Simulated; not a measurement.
# MnBiO3: which magnetic order is lowest, part 3 of 3

Does MnBiO3 prefer parallel or opposed moments?

Plane-wave spin-polarised DFT; first run at PBEsol with U = 4 eV on Mn d; each input names its own settings.

So far, largest site moment (μB): step 2 (run 1 (ferro ++++)) 3.41; step 3 (start 2: antiferro q=(0,1/2,1/2) +−+−−+−+) 3.41; step 4 (start 3: antiferro q=(1/2,1/2,1/2) +−+−+−−+) 3.39.

### Step 5. Run 4 (antiferro q=(0,1/2,1/2) +−+−+−−+)

Level of this step: PBEsol with U = 4 eV on Mn d; plane-wave spin-polarised DFT, collinear, default PAW files, self-consistent single point.

The shells start from the occupation matrices of the lowest run so far, in the hope that the orders share one orbital state.

The cell is doubled to 40 atoms to hold this order.

File input.yaml:

```yaml
crystal:
  lattice:
    - [4.7565, -2.79705, 0.0]
    - [9.513, 5.5941, 0.0]
    - [1.3327729247, 2.79705, 9.2208995718]
  atoms:
    - { symbol: Mn, position: [0.2144, 0.2678, 0.25], spin: 4.5 }
    - { symbol: Mn, position: [0.2144, 0.7678, 0.25], spin: -4.5 }
    - { symbol: Mn, position: [0.7856, 0.7322, 0.75], spin: 4.5 }
    - { symbol: Mn, position: [0.7856, 0.2322, 0.75], spin: -4.5 }
    - { symbol: Mn, position: [0.0, 0.0, 0.5], spin: 4.5 }
    - { symbol: Mn, position: [0.0, 0.5, 0.5], spin: -4.5 }
    - { symbol: Mn, position: [0.5, 0.0, 0.0], spin: -4.5 }
    - { symbol: Mn, position: [0.5, 0.5, 0.0], spin: 4.5 }
    - { symbol: Bi, position: [0.64497, 0.855085, 0.37326] }
    - { symbol: Bi, position: [0.64497, 0.355085, 0.37326] }
    - { symbol: Bi, position: [0.91657, 0.114145, 0.12674] }
    - { symbol: Bi, position: [0.91657, 0.614145, 0.12674] }
    - { symbol: Bi, position: [0.35503, 0.144915, 0.62674] }
    - { symbol: Bi, position: [0.35503, 0.644915, 0.62674] }
    - { symbol: Bi, position: [0.08343, 0.885855, 0.87326] }
    - { symbol: Bi, position: [0.08343, 0.385855, 0.87326] }
    - { symbol: O, position: [0.9227, 0.84635, 0.581] }
    - { symbol: O, position: [0.9227, 0.34635, 0.581] }
    - { symbol: O, position: [0.7263, 0.57915, 0.919] }
    - { symbol: O, position: [0.7263, 0.07915, 0.919] }
    - { symbol: O, position: [0.0773, 0.15365, 0.419] }
    - { symbol: O, position: [0.0773, 0.65365, 0.419] }
    - { symbol: O, position: [0.2737, 0.42085, 0.081] }
    - { symbol: O, position: [0.2737, 0.92085, 0.081] }
    - { symbol: O, position: [0.1, 0.928, 0.332] }
    - { symbol: O, position: [0.1, 0.428, 0.332] }
    - { symbol: O, position: [0.812, 0.366, 0.168] }
    - { symbol: O, position: [0.812, 0.866, 0.168] }
    - { symbol: O, position: [0.9, 0.072, 0.668] }
    - { symbol: O, position: [0.9, 0.572, 0.668] }
    - { symbol: O, position: [0.188, 0.634, 0.832] }
    - { symbol: O, position: [0.188, 0.134, 0.832] }
    - { symbol: O, position: [0.5799, 0.17305, 0.369] }
    - { symbol: O, position: [0.5799, 0.67305, 0.369] }
    - { symbol: O, position: [0.2849, 0.14455, 0.131] }
    - { symbol: O, position: [0.2849, 0.64455, 0.131] }
    - { symbol: O, position: [0.4201, 0.82695, 0.631] }
    - { symbol: O, position: [0.4201, 0.32695, 0.631] }
    - { symbol: O, position: [0.7151, 0.85545, 0.869] }
    - { symbol: O, position: [0.7151, 0.35545, 0.869] }
magnetization:
  spin_polarized: true
kpoints:
  mp_grid: { grid: [7, 4, 4] }
hamiltonian:
  xc: pbesol
  hubbard:
    occupation_matrices:
      a0_more:
        matrix:
          - [0.9896, -0.0133, 0.0, -0.0056, 0.0]
          - [-0.0133, 0.9595, 0.0, -0.0119, 0.0]
          - [0.0, 0.0, 0.7912, 0.0, 0.2185]
          - [-0.0056, -0.0119, 0.0, 0.9917, 0.0]
          - [0.0, 0.0, 0.2185, 0.0, 0.7592]
      a0_less:
        matrix:
          - [0.0783, 0.008, 0.0, 0.0143, 0.0]
          - [0.008, 0.1308, 0.0, 0.0195, 0.0]
          - [0.0, 0.0, 0.1403, 0.0, -0.0851]
          - [0.0143, 0.0195, 0.0, 0.0884, 0.0]
          - [0.0, 0.0, -0.0851, 0.0, 0.1482]
      a1_more:
        matrix:
          - [0.9896, -0.0133, 0.0, -0.0056, 0.0]
          - [-0.0133, 0.9595, 0.0, -0.0119, 0.0]
          - [0.0, 0.0, 0.7912, 0.0, 0.2185]
          - [-0.0056, -0.0119, 0.0, 0.9917, 0.0]
          - [0.0, 0.0, 0.2185, 0.0, 0.7592]
      a1_less:
        matrix:
          - [0.0783, 0.008, 0.0, 0.0143, 0.0]
          - [0.008, 0.1308, 0.0, 0.0195, 0.0]
          - [0.0, 0.0, 0.1403, 0.0, -0.0851]
          - [0.0143, 0.0195, 0.0, 0.0884, 0.0]
          - [0.0, 0.0, -0.0851, 0.0, 0.1482]
      a2_more:
        matrix:
          - [0.9322, 0.0857, 0.08, 0.0888, 0.0169]
          - [0.0857, 0.8662, -0.101, -0.1363, -0.0327]
          - [0.08, -0.101, 0.8832, -0.0973, -0.011]
          - [0.0888, -0.1363, -0.0973, 0.8519, -0.0376]
          - [0.0169, -0.0327, -0.011, -0.0376, 0.9807]
      a2_less:
        matrix:
          - [0.0858, -0.0246, -0.0347, -0.0331, -0.0081]
          - [-0.0246, 0.1259, 0.0302, 0.0593, 0.0094]
          - [-0.0347, 0.0302, 0.1364, 0.0209, -0.0172]
          - [-0.0331, 0.0593, 0.0209, 0.125, 0.024]
          - [-0.0081, 0.0094, -0.0172, 0.024, 0.0803]
      a3_more:
        matrix:
          - [0.9322, 0.0857, -0.08, 0.0888, -0.0169]
          - [0.0857, 0.8662, 0.101, -0.1363, 0.0327]
          - [-0.08, 0.101, 0.8832, 0.0973, -0.011]
          - [0.0888, -0.1363, 0.0973, 0.8519, 0.0376]
          - [-0.0169, 0.0327, -0.011, 0.0376, 0.9807]
      a3_less:
        matrix:
          - [0.0858, -0.0246, 0.0347, -0.0331, 0.0081]
          - [-0.0246, 0.1259, -0.0302, 0.0593, -0.0094]
          - [0.0347, -0.0302, 0.1364, -0.0209, -0.0172]
          - [-0.0331, 0.0593, -0.0209, 0.125, -0.024]
          - [0.0081, -0.0094, -0.0172, -0.024, 0.0803]
    sites:
      - { site: 0, l: d, u_eff: 4.0, starting_ns: [{ spin: up, occupation_matrix: a0_more }, { spin: down, occupation_matrix: a0_less }] }
      - { site: 1, l: d, u_eff: 4.0, starting_ns: [{ spin: up, occupation_matrix: a0_less }, { spin: down, occupation_matrix: a0_more }] }
      - { site: 2, l: d, u_eff: 4.0, starting_ns: [{ spin: up, occupation_matrix: a1_more }, { spin: down, occupation_matrix: a1_less }] }
      - { site: 3, l: d, u_eff: 4.0, starting_ns: [{ spin: up, occupation_matrix: a1_less }, { spin: down, occupation_matrix: a1_more }] }
      - { site: 4, l: d, u_eff: 4.0, starting_ns: [{ spin: up, occupation_matrix: a2_more }, { spin: down, occupation_matrix: a2_less }] }
      - { site: 5, l: d, u_eff: 4.0, starting_ns: [{ spin: up, occupation_matrix: a2_less }, { spin: down, occupation_matrix: a2_more }] }
      - { site: 6, l: d, u_eff: 4.0, starting_ns: [{ spin: up, occupation_matrix: a3_less }, { spin: down, occupation_matrix: a3_more }] }
      - { site: 7, l: d, u_eff: 4.0, starting_ns: [{ spin: up, occupation_matrix: a3_more }, { spin: down, occupation_matrix: a3_less }] }
scf:
  occupations: { method: fermi_dirac, width: 0.02 }
  lower_state_search: "off"
checkpoint:
  write: ground.run
  compress: false
  write_wavefunctions: false
  write_every: 100000
```

Run with:

```bash
$ dft run input.yaml --threads 32 --pin off --max-ram 143360MiB --backend cuda --events-out ev --progress --plain --runs-dir out
```

Numbers of over 12 decimals in the logs are rounded to 6 here.

Log:

```text
[...]
Crystal: 40 atoms, lattice volume = 490.706 Å³
Basis set: ecut = 420 eV, 9593 PW (Γ)
Bands: 252, of which v1, the nominal top of the filled ones, is band 192 counted from 1 (191 counted from 0)
Symmetry: 2 space group operations
[...]
k-points: 58 of 112
[...]
Starting moments: Σ|m| = 36 μB on 8 of 40 sites
[...]
Free energy (F): -142328.384271 eV
[...]
Internal energy: -142328.384271 eV  (E = F + TS)
E sigma→0 (E₀):  -142328.384271 eV
Fermi energy:    11.956677 eV
[...]
--- Specified on-site occupations, and those of the state reported ---
  electrons in the specified blocks: 40.5792 specified, 40.5725 found
[...]
and 8 further, of a largest change up to 0.0203
Occupation matrices written to <dir>
[key lines of the parts left out:]
SCF converged after 15 iterations
Magnetization: 0.0000 μB (192.0000 up, 192.0000 down)
```

Run time: 11 s. Hardware: 1 × NVIDIA GB200 with 32 threads of Arm Neoverse V2, shared host; peak memory 3.6 GiB.

The run ends antiferromagnetic, with moments up to 3.42 μB, 7.00 meV an atom above the first run in free energy.

### Step 6. Run 5 (antiferro q=(1/2,1/2,0) +−+−+−−+)

To compare like with like, the orbital state of the lowest run so far is carried over.

This order needs a doubled cell of 40 atoms.

This run holds the same structure in another cell (a 5.518 → 11.036 Å, b 11.036 → 9.513 Å, c 9.728 → 9.836 Å, α 74.7 → 110.4°, β 91.6 → 107.5°, γ 60.9 → 30.5°).

input.yaml, the sections that differ from step 5:

```yaml
crystal:
  lattice:
    - [9.513, -5.5941, 0.0]
    - [9.513, 0.0, 0.0]
    - [-3.4237270753, 0.0, 9.2208995718]
  atoms:
    - { symbol: Mn, position: [0.7144, 0.7856, 0.25], spin: 4.5 }
    - { symbol: Mn, position: [0.2144, 0.7856, 0.25], spin: -4.5 }
    - { symbol: Mn, position: [0.2856, 0.2144, 0.75], spin: 4.5 }
    - { symbol: Mn, position: [0.7856, 0.2144, 0.75], spin: -4.5 }
    - { symbol: Mn, position: [0.75, 0.5, 0.5], spin: 4.5 }
    - { symbol: Mn, position: [0.25, 0.5, 0.5], spin: -4.5 }
    - { symbol: Mn, position: [0.25, 0.0, 0.0], spin: -4.5 }
    - { symbol: Mn, position: [0.75, 0.0, 0.0], spin: 4.5 }
    - { symbol: Bi, position: [0.28077, 0.08343, 0.37326] }
    - { symbol: Bi, position: [0.78077, 0.08343, 0.37326] }
    - { symbol: Bi, position: [0.28077, 0.35503, 0.12674] }
    - { symbol: Bi, position: [0.78077, 0.35503, 0.12674] }
    - { symbol: Bi, position: [0.71923, 0.91657, 0.62674] }
    - { symbol: Bi, position: [0.21923, 0.91657, 0.62674] }
    - { symbol: Bi, position: [0.71923, 0.64497, 0.87326] }
    - { symbol: Bi, position: [0.21923, 0.64497, 0.87326] }
    - { symbol: O, position: [0.3245, 0.2737, 0.581] }
    - { symbol: O, position: [0.8245, 0.2737, 0.581] }
    - { symbol: O, position: [0.3245, 0.0773, 0.919] }
    - { symbol: O, position: [0.8245, 0.0773, 0.919] }
    - { symbol: O, position: [0.6755, 0.7263, 0.419] }
    - { symbol: O, position: [0.1755, 0.7263, 0.419] }
    - { symbol: O, position: [0.6755, 0.9227, 0.081] }
    - { symbol: O, position: [0.1755, 0.9227, 0.081] }
    - { symbol: O, position: [0.956, 0.188, 0.332] }
    - { symbol: O, position: [0.456, 0.188, 0.332] }
    - { symbol: O, position: [0.956, 0.9, 0.168] }
    - { symbol: O, position: [0.456, 0.9, 0.168] }
    - { symbol: O, position: [0.044, 0.812, 0.668] }
    - { symbol: O, position: [0.544, 0.812, 0.668] }
    - { symbol: O, position: [0.044, 0.1, 0.832] }
    - { symbol: O, position: [0.544, 0.1, 0.832] }
    - { symbol: O, position: [0.9324, 0.7151, 0.369] }
    - { symbol: O, position: [0.4324, 0.7151, 0.369] }
    - { symbol: O, position: [0.9324, 0.4201, 0.131] }
    - { symbol: O, position: [0.4324, 0.4201, 0.131] }
    - { symbol: O, position: [0.0676, 0.2849, 0.631] }
    - { symbol: O, position: [0.5676, 0.2849, 0.631] }
    - { symbol: O, position: [0.0676, 0.5799, 0.869] }
    - { symbol: O, position: [0.5676, 0.5799, 0.869] }
kpoints:
  mp_grid: { grid: [4, 8, 4] }
# magnetization, hamiltonian, scf, checkpoint: as in step 5
```

Log:

```text
[...]
Crystal: 40 atoms, lattice volume = 490.706 Å³
Basis set: ecut = 420 eV, 9631 PW (Γ)
Bands: 252, of which v1, the nominal top of the filled ones, is band 192 counted from 1 (191 counted from 0)
Symmetry: 2 space group operations
[...]
k-points: 46 of 128 (time reversal used)
[...]
Free energy (F): -142328.171800 eV
[...]
Internal energy: -142328.171800 eV  (E = F + TS)
E sigma→0 (E₀):  -142328.171800 eV
Fermi energy:    11.978031 eV
[...]
--- Specified on-site occupations, and those of the state reported ---
  electrons in the specified blocks: 40.5792 specified, 40.5653 found
[...]
and 8 further, of a largest change up to 0.0261
Occupation matrices written to <dir>
[key lines of the parts left out:]
SCF converged after 15 iterations
Magnetization: -0.0000 μB (192.0000 up, 192.0000 down)
```

Wall time 9.5 s (1 × NVIDIA GB200 with 32 threads); peak memory 3.1 GiB.

The run ends antiferromagnetic, with moments up to 3.38 μB, 12.3 meV an atom above the first run in free energy.

### Step 7. The states side by side

Lowest of the starts tried; no proof of the ground state. Ranking, by row:

```tsv
typed order	final state	order kept	energy over the lowest (meV an atom)	energy (meV a magnetic atom)	largest moment (μB)	net moment (μB a cell)	atoms
ferro ++++	ferromagnetic	yes	0	0	3.411	16	20
antiferro q=(0,1/2,1/2) +-+-+--+	antiferromagnetic	yes	7.003	35.01	3.416	0	40
antiferro q=(1/2,1/2,0) +-+-+--+	antiferromagnetic	yes	12.31	61.57	3.38	0	40
antiferro q=(1/2,1/2,1/2) +-+-+--+	antiferromagnetic	yes	12.73	63.64	3.391	0	40
antiferro q=(0,1/2,1/2) +-+--+-+	antiferromagnetic	yes	13.81	69.03	3.411	0	40
```

### Step 8. Against a Heisenberg model

Couplings from a run on the lowest state (constrained moments), for some of the shells:

```tsv
pair	distance (Å)	mean J (meV)	range within the shell (meV)
Mn–Mn	3.79	5.20	0
Mn–Mn	3.98	11.1	0
Mn–Mn	4.08	10.6	0
Mn–Mn	5.47	0.341	0
Mn–Mn	5.52	0.298	0.69
Mn–Mn	5.54	0.170	0
Mn–Mn	5.59	-0.123	0.35
Mn–Mn	5.66	0.119	0
```

With E = −Σ J e·e over ordered pairs, summed pair by pair out to 8.89 Å, the orders cost (meV a magnetic atom):

```tsv
typed order	self-consistent	from the couplings
ferro ++++	0.0	0.0
antiferro q=(0,1/2,1/2) +-+-+--+	35.0	33.6
antiferro q=(1/2,1/2,0) +-+-+--+	61.6	55.9
antiferro q=(1/2,1/2,1/2) +-+-+--+	63.6	62.0
antiferro q=(0,1/2,1/2) +-+--+-+	69.0	67.8
```

### Step 9. What came out

| Item | Value |
| --- | --- |
| lowest state found | ferromagnetic (typed ferro ++++) |
| largest site moment in that state | 3.41 μB |
| net moment a cell in that state | 16 μB |
| next state | antiferromagnetic, 35.0 meV a magnetic atom higher |

In words: Of the runs that finished, the ferromagnetic state from the start «ferro ++++» lies lowest, with moments up to 3.41 μB, 35 meV a magnetic atom below the next, an antiferromagnetic state. The moments on Mn change by no more than 4 % between the orders, so they keep their size. The couplings rank the orders as the self-consistent runs do; the largest miss is 5.70 meV, on an order at 61.6 meV.

To bear in mind: The k meshes of the cells are not all equivalent, which blurs small differences. Only the starts of this study were tried; further patterns, canted and longer-period orders are not in the ranking. The cell is a database entry; whether it is the phase that this substance takes at low temperature was not checked, so the results belong to this structure alone.

[Logs and program files are shortened in this print: banners, set-up blocks, solver, clock and traceback lines can be left out without a mark of their own.]

[Logs are printed without paths, hosts, clocks, repeated set-up lines and the standing remarks that a program may print on its own settings, such as how far it seeks lower states.]

[Hosts, paths, dates, database ids (printed as entryN), source tags and the programs' standing remarks are cut or masked in the printed files.]

[Where a cell is said to come from a database of computed structures, the database is the Materials Project.]
